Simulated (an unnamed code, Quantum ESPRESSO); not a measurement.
**ScHO2: band edges in two programs**

How far can the band-edge numbers of ScHO2 be trusted? Compute them twice, with different programs.

Method: DFT PBEsol, scalar-relativistic, plane waves, PseudoDojo norm-conserving pseudopotentials, in Quantum ESPRESSO 7.5 and the unnamed code.

### 1. Set-up

Symmetry: R-3m, No. 166, trigonal system. Conventional cell: a = 3.194 Å, b = 3.194 Å, c = 13.425 Å, α = 90.00°, β = 90.00°, γ = 120.00°. Nearest to Sc lie 6 O at 2.11 Å. H has 2 O at 1.21 Å nearest. Nearest to O lie 1 H at 1.21 Å and 3 Sc at 2.11 Å. Farther neighbours and most contacts between anions are not listed.

As a file:

```cif
data_structure
_symmetry_space_group_name_H-M 'R-3m:H'
_symmetry_Int_Tables_number 166
_cell_length_a 3.1938
_cell_length_b 3.1938
_cell_length_c 13.4253
_cell_angle_alpha 90.000
_cell_angle_beta 90.000
_cell_angle_gamma 120.000
_cell_volume 118.59
loop_
_atom_site_label
_atom_site_type_symbol
_atom_site_symmetry_multiplicity
_atom_site_Wyckoff_symbol
_atom_site_fract_x
_atom_site_fract_y
_atom_site_fract_z
_atom_site_occupancy
Sc1 Sc 3 a 0.00000 0.00000 0.00000 1
H1 H 3 b 0.66667 0.33333 0.83333 1
O1 O 6 c 0.66667 0.33333 0.92335 1
```

### 2. Ground state, Quantum ESPRESSO

The self-consistent density of the unstrained cell, on which its band runs build.

Input file scf.in:

```
 &control
    calculation='scf',
    prefix='x',
    outdir='./tmp',
    pseudo_dir='./pseudo',
    tprnfor=.true.,
    tstress=.true.,
 /
 &system
    ibrav=0,
    nat=4,
    ntyp=3,
    ecutwfc=84.0,
    occupations='fixed',
    nbnd=14,
 /
 &electrons
    conv_thr=1.0d-12,
    mixing_beta=0.7,
    electron_maxstep=100,
 /
ATOMIC_SPECIES
 Sc     44.9559  Sc.upf
 H       1.0080  H.upf
 O      15.9990  O.upf
CELL_PARAMETERS angstrom
     1.596890184    0.921964978    4.475086184
    -1.596890184    0.921964978    4.475086184
     0.000000000   -1.843929955    4.475086184
ATOMIC_POSITIONS crystal
 Sc     0.000000000   0.000000000   0.000000000
 H      0.500000000   0.500000000   0.500000000
 O      0.590020012   0.590020012   0.590020012
 O      0.409979988   0.409979988   0.409979988
K_POINTS automatic
 9 9 9 0 0 0
```

The run is started by

```console
$ OMP_NUM_THREADS=1 mpirun -n 4 pw.x -nk 4 -in scf.in > scf.out
```

The log of the run:

```text
Program PWSCF v.7.5

     This program is part of the open-source Quantum ESPRESSO suite
     for quantum simulation of materials; please cite
         "P. Giannozzi et al., J. Phys.:Condens. Matter 21 395502 (2009);
         "P. Giannozzi et al., J. Phys.:Condens. Matter 29 465901 (2017);
         "P. Giannozzi et al., J. Chem. Phys. 152 154105 (2020);
     in publications or presentations arising from this work. More details at

     Message from routine setup:
     using ibrav=0 with symmetry is DISCOURAGED, use correct ibrav instead

     G-vector sticks info
     --------------------
     sticks:   dense  smooth     PW     G-vecs:    dense   smooth      PW
     Sum        1399    1399    433                27781    27781    4845

     Using Slab Decomposition

     bravais-lattice index     =            0
     lattice parameter (alat)  =       9.1464  a.u.
     unit-cell volume          =     266.7711 (a.u.)^3
     number of atoms/cell      =            4
     number of atomic types    =            3
     number of electrons       =        24.00
     number of Kohn-Sham states=           14
     kinetic-energy cutoff     =      84.0000  Ry
     charge density cutoff     =     336.0000  Ry
     scf convergence threshold =      1.0E-12
     mixing beta               =       0.7000
     number of iterations used =            8  plain     mixing
     Exchange-correlation= PBESOL
                           (   1   4  10   8   0   0   0)

     celldm(1)=   9.146445  celldm(2)=   0.000000  celldm(3)=   0.000000
     celldm(4)=   0.000000  celldm(5)=   0.000000  celldm(6)=   0.000000

     crystal axes: (cart. coord. in units of alat)
               a(1) = (   0.329930   0.190485   0.924587 )
               a(2) = (  -0.329930   0.190485   0.924587 )
               a(3) = (   0.000000  -0.380970   0.924587 )

     reciprocal axes: (cart. coord. in units 2 pi/alat)
               b(1) = (  1.515474  0.874959  0.360521 )
               b(2) = ( -1.515474  0.874959  0.360521 )
               b(3) = (  0.000000 -1.749918  0.360521 )

     PseudoPot. # 1 for Sc read from file:
     ./pseudo/Sc.upf
     Pseudo is Norm-conserving + core correction, Zval = 11.0
     Using radial grid of 1642 points,  6 beta functions with:
                l(1) =   0
                l(2) =   0
                l(3) =   1
                l(4) =   1
                l(5) =   2
                l(6) =   2

     PseudoPot. # 2 for H  read from file:
     ./pseudo/H.upf
     Pseudo is Norm-conserving, Zval =  1.0
     Using radial grid of 1180 points,  3 beta functions with:
                l(1) =   0
                l(2) =   0
                l(3) =   1

     PseudoPot. # 3 for O  read from file:
     ./pseudo/O.upf
     Pseudo is Norm-conserving + core correction, Zval =  6.0
     Using radial grid of  936 points,  5 beta functions with:
                l(1) =   0
                l(2) =   0
                l(3) =   1
                l(4) =   1
                l(5) =   2

     atomic species   valence    mass     pseudopotential
     Sc               11.00    44.95590     Sc( 1.00)
     H                 1.00     1.00800     H ( 1.00)
     O                 6.00    15.99900     O ( 1.00)

     12 Sym. Ops., with inversion, found

   Cartesian axes

     site n.     atom                  positions (alat units)
         1        Sc     tau(   1) = (   0.0000000   0.0000000   0.0000000  )
         2        H      tau(   2) = (   0.0000000   0.0000000   1.3868810  )
         3        O      tau(   3) = (  -0.0000000   0.0000000   1.6365751  )
         4        O      tau(   4) = (   0.0000000   0.0000000   1.1371869  )

     number of k points=    85
                       cart. coord. in units 2pi/alat
        k(    1) = (   0.0000000   0.0000000   0.0000000), wk =   0.0027435
        k(    2) = (   0.0000000  -0.1944354   0.0400579), wk =   0.0164609
        k(    3) = (   0.0000000  -0.3888707   0.0801158), wk =   0.0164609
        k(    4) = (   0.0000000  -0.5833061   0.1201737), wk =   0.0164609
        k(    5) = (   0.0000000  -0.7777415   0.1602316), wk =   0.0164609
        k(    6) = (  -0.1683860  -0.0972177   0.0801158), wk =   0.0164609
        k(    7) = (  -0.1683860  -0.2916531   0.1201737), wk =   0.0329218
        k(    8) = (  -0.1683860  -0.4860884   0.1602316), wk =   0.0329218
        k(    9) = (  -0.1683860  -0.6805238   0.2002896), wk =   0.0329218
        k(   10) = (  -0.1683860   0.8749592  -0.1201737), wk =   0.0329218
        k(   11) = (  -0.1683860   0.6805238  -0.0801158), wk =   0.0329218
        k(   12) = (  -0.1683860   0.4860884  -0.0400579), wk =   0.0329218
        k(   13) = (  -0.1683860   0.2916531  -0.0000000), wk =   0.0164609
        k(   14) = (  -0.3367719  -0.1944354   0.1602316), wk =   0.0164609
        k(   15) = (  -0.3367719  -0.3888707   0.2002896), wk =   0.0329218
        k(   16) = (  -0.3367719  -0.5833061   0.2403475), wk =   0.0329218
[...]
k(   78) = (   0.0000000   1.3610476   0.0801158), wk =   0.0164609
        k(   79) = (   0.0000000   1.1666122   0.1201737), wk =   0.0164609
        k(   80) = (  -0.1683860  -0.0972177   0.4406370), wk =   0.0164609
        k(   81) = (  -0.1683860   1.4582653   0.1201737), wk =   0.0329218
        k(   82) = (  -0.1683860   1.2638299   0.1602316), wk =   0.0329218
        k(   83) = (   1.1787018   0.6805238  -0.2002896), wk =   0.0164609
        k(   84) = (   0.0000000  -0.0000000   0.4806949), wk =   0.0054870
        k(   85) = (   0.0000000   1.5554830   0.1602316), wk =   0.0164609

     Dense  grid:    27781 G-vectors     FFT dimensions: (  54,  54,  54)

     Initial potential from superposition of free atoms

     starting charge      23.9975, renormalised to      24.0000
     Starting wfcs are   19 randomized atomic wfcs

     per-process dynamical memory:    46.4 Mb

     Self-consistent Calculation

     iteration #  1     ecut=    84.00 Ry     beta= 0.70
     Davidson diagonalization with overlap
     ethr =  1.00E-02,  avg # of iterations =  2.0

     total energy              =    -163.75863841 Ry
     estimated scf accuracy    <       0.91703441 Ry

     iteration #  2     ecut=    84.00 Ry     beta= 0.70
     Davidson diagonalization with overlap
     ethr =  3.82E-03,  avg # of iterations =  4.7

     total energy              =    -163.74943063 Ry
     estimated scf accuracy    <       2.02702653 Ry

     iteration #  3     ecut=    84.00 Ry     beta= 0.70
     Davidson diagonalization with overlap
     ethr =  3.82E-03,  avg # of iterations =  4.3

     total energy              =    -164.18919961 Ry
[...]
k =-0.5052-0.2917 0.2403 (  3461 PWs)   bands (ev):

[...]
k =-0.5052-0.4861 0.2804 (  3470 PWs)   bands (ev):

[...]
k =-0.5052 1.0694-0.0401 (  3465 PWs)   bands (ev):

[...]
k =-0.5052 0.8750-0.0000 (  3473 PWs)   bands (ev):

[...]
k =-0.6735-0.3889 0.3205 (  3467 PWs)   bands (ev):

[...]
k =-0.6735 1.1666-0.0000 (  3468 PWs)   bands (ev):

[...]
k = 0.0000-0.0000 0.1202 (  3463 PWs)   bands (ev):

[...]
k = 0.0000-0.1944 0.1602 (  3468 PWs)   bands (ev):

[...]
k = 0.0000-0.3889 0.2003 (  3468 PWs)   bands (ev):

[...]
k = 0.0000-0.5833 0.2403 (  3479 PWs)   bands (ev):

[...]
k = 0.0000 0.9722-0.0801 (  3483 PWs)   bands (ev):

[...]
k = 0.0000 0.7777-0.0401 (  3482 PWs)   bands (ev):

[...]
k = 0.0000 0.5833-0.0000 (  3480 PWs)   bands (ev):

[...]
k = 0.0000 0.3889 0.0401 (  3464 PWs)   bands (ev):

[...]
k =-0.1684-0.0972 0.2003 (  3456 PWs)   bands (ev):

[...]
k =-0.1684-0.2917 0.2403 (  3468 PWs)   bands (ev):

[...]
k =-0.1684-0.4861 0.2804 (  3468 PWs)   bands (ev):

[...]
k =-0.1684 1.0694-0.0401 (  3478 PWs)   bands (ev):

[...]
k =-0.1684 0.8750-0.0000 (  3465 PWs)   bands (ev):

[...]
k =-0.1684 0.6805 0.0401 (  3480 PWs)   bands (ev):

[...]
k =-0.1684 0.4861 0.0801 (  3464 PWs)   bands (ev):

[...]
k =-0.3368-0.1944 0.2804 (  3457 PWs)   bands (ev):

[...]
k =-0.3368-0.3889 0.3205 (  3465 PWs)   bands (ev):

[...]
k =-0.3368 1.1666-0.0000 (  3468 PWs)   bands (ev):

[...]
k =-0.3368 0.9722 0.0401 (  3470 PWs)   bands (ev):

[...]
k =-0.3368 0.7777 0.0801 (  3467 PWs)   bands (ev):

[...]
k =-0.3368 0.5833 0.1202 (  3464 PWs)   bands (ev):

[...]
k =-0.5052-0.2917 0.3605 (  3450 PWs)   bands (ev):

[...]
k =-0.5052 1.2638 0.0401 (  3464 PWs)   bands (ev):

[...]
k =-0.5052 1.0694 0.0801 (  3469 PWs)   bands (ev):

[...]
k =-0.5052 0.8750 0.1202 (  3469 PWs)   bands (ev):

[...]
k =-0.5052 0.6805 0.1602 (  3475 PWs)   bands (ev):

[...]
k = 0.8419 0.4861-0.2804 (  3469 PWs)   bands (ev):

[...]
k = 0.8419 0.2917-0.2403 (  3468 PWs)   bands (ev):

[...]
k = 0.8419 0.0972-0.2003 (  3473 PWs)   bands (ev):

[...]
k = 0.6735 0.3889-0.2003 (  3476 PWs)   bands (ev):

[...]
k = 0.6735 0.1944-0.1602 (  3468 PWs)   bands (ev):

[...]
k = 0.5052 0.2917-0.1202 (  3464 PWs)   bands (ev):

[...]
k = 0.0000-0.0000 0.2403 (  3454 PWs)   bands (ev):

[...]
k = 0.0000-0.1944 0.2804 (  3463 PWs)   bands (ev):

[...]
k = 0.0000-0.3889 0.3205 (  3457 PWs)   bands (ev):

[...]
k = 0.0000 1.1666-0.0000 (  3477 PWs)   bands (ev):

[...]
k = 0.0000 0.9722 0.0401 (  3464 PWs)   bands (ev):

[...]
k = 0.0000 0.7777 0.0801 (  3472 PWs)   bands (ev):

[...]
k =-0.1684-0.0972 0.3205 (  3475 PWs)   bands (ev):

[...]
k =-0.1684-0.2917 0.3605 (  3463 PWs)   bands (ev):

[...]
k =-0.1684 1.2638 0.0401 (  3463 PWs)   bands (ev):

[...]
k =-0.1684 1.0694 0.0801 (  3464 PWs)   bands (ev):

[...]
k =-0.1684 0.8750 0.1202 (  3476 PWs)   bands (ev):

[...]
k =-0.3368-0.1944 0.4006 (  3456 PWs)   bands (ev):

[...]
k =-0.3368 1.3610 0.0801 (  3464 PWs)   bands (ev):

[...]
k =-0.3368 1.1666 0.1202 (  3470 PWs)   bands (ev):

[...]
k =-0.3368 0.9722 0.1602 (  3476 PWs)   bands (ev):

[...]
k = 1.0103 0.5833-0.2403 (  3460 PWs)   bands (ev):

[...]
k = 1.0103 0.3889-0.2003 (  3464 PWs)   bands (ev):

[...]
k = 0.8419 0.4861-0.1602 (  3466 PWs)   bands (ev):

[...]
k = 0.0000-0.0000 0.3605 (  3475 PWs)   bands (ev):

[...]
k = 0.0000-0.1944 0.4006 (  3454 PWs)   bands (ev):

[...]
k = 0.0000 1.3610 0.0801 (  3455 PWs)   bands (ev):

   -40.7222 -19.6066 -19.5432 -19.3157 -10.6216  -9.7917   0.9680   3.4919
[...]
k = 0.0000 1.1666 0.1202 (  3458 PWs)   bands (ev):

   -40.6988 -19.7828 -19.5207 -19.3545 -10.6780  -9.5091   0.8675   3.3578
[...]
k =-0.1684-0.0972 0.4406 (  3465 PWs)   bands (ev):

   -40.7427 -19.6505 -19.3513 -19.2815 -10.6886  -9.9283   1.1081   3.5246
[...]
k =-0.1684 1.4583 0.1202 (  3462 PWs)   bands (ev):

   -40.7284 -19.6128 -19.4869 -19.3126 -10.6218  -9.8557   1.0351   3.6345
     3.7496   4.1693   5.3367   5.6701  11.0484  11.4750

          k =-0.1684 1.2638 0.1602 (  3461 PWs)   bands (ev):

   -40.7065 -19.6829 -19.5500 -19.3659 -10.6725  -9.5833   0.8851   3.6865
     3.8907   4.1898   5.0178   5.3684  10.9545  11.6091

          k = 1.1787 0.6805-0.2003 (  3452 PWs)   bands (ev):

   -40.7222 -19.6049 -19.5447 -19.3159 -10.6408  -9.7743   0.9828   3.7611
     3.8292   4.0624   5.1603   5.6512  10.8712  11.7320

          k = 0.0000-0.0000 0.4807 (  3483 PWs)   bands (ev):

   -40.7507 -19.6738 -19.2678 -19.2678 -10.5983 -10.1202   1.4060   3.5584
     3.5584   3.6093   6.0656   6.0656  11.1702  11.1702

          k = 0.0000 1.5555 0.1602 (  3470 PWs)   bands (ev):

   -40.7427 -19.6523 -19.3512 -19.2814 -10.5373 -10.0988   1.3076   3.5657
     3.6264   3.7968   5.7568   5.9527  11.0821  11.3441

     highest occupied, lowest unoccupied level (ev):     6.1964   10.2917

!    total energy              =    -164.19844345 Ry
     estimated scf accuracy    <          2.7E-13 Ry

     The total energy is the sum of the following terms:
     one-electron contribution =     -65.28685340 Ry
     hartree contribution      =      43.58948746 Ry
     xc contribution           =     -33.40441944 Ry
     ewald contribution        =    -109.09665807 Ry

     convergence has been achieved in  14 iterations

     Forces acting on atoms (cartesian axes, Ry/au):

     atom    1 type  1   force =    -0.00000000    0.00000000   -0.00000000
     atom    2 type  2   force =     0.00000000    0.00000000    0.00000000
     atom    3 type  3   force =     0.00000000   -0.00000000    0.00001043
     atom    4 type  3   force =    -0.00000000    0.00000000   -0.00001043

     Total force =     0.000015     Total SCF correction =     0.000001

     Computing stress (Cartesian axis) and pressure

          total   stress  (Ry/bohr**3)                   (kbar)     P=       -0.28
  -0.00000204  -0.00000000  -0.00000000           -0.30       -0.00       -0.00
  -0.00000000  -0.00000204   0.00000000           -0.00       -0.30        0.00
  -0.00000000   0.00000000  -0.00000170           -0.00        0.00       -0.25

     Writing all to output data dir ./tmp/x.save/ :
     XML data file, charge density, pseudopotentials, collected wavefunctions

   JOB DONE.
```

It took 67 s on 4 MPI ranks of Arm Neoverse V1, shared host; peak memory 0.1 GiB.

This step gave:

| Item | Value |
| --- | --- |
| free energy | -2234.0336 eV |
| energy per atom | -558.5084 eV |
| volume per atom | 9.883 Å³ |
| pressure | -0.02833 GPa |
| gap on the ground-state mesh | 4.095 eV |

At this level the gap is 4.10 eV on the k-mesh of the self-consistent run, which can miss the band edges.

(Continued in part 2 of 3.)

[Launcher and loader lines and one remark on files are left out of these logs.]

[Logs are printed without paths, hosts, clocks, repeated set-up lines and the standing remarks that a program may print on its own settings, such as how far it seeks lower states.]

[Hosts, paths, dates, database ids (printed as entryN), source tags and the programs' standing remarks are cut or masked in the printed files.]
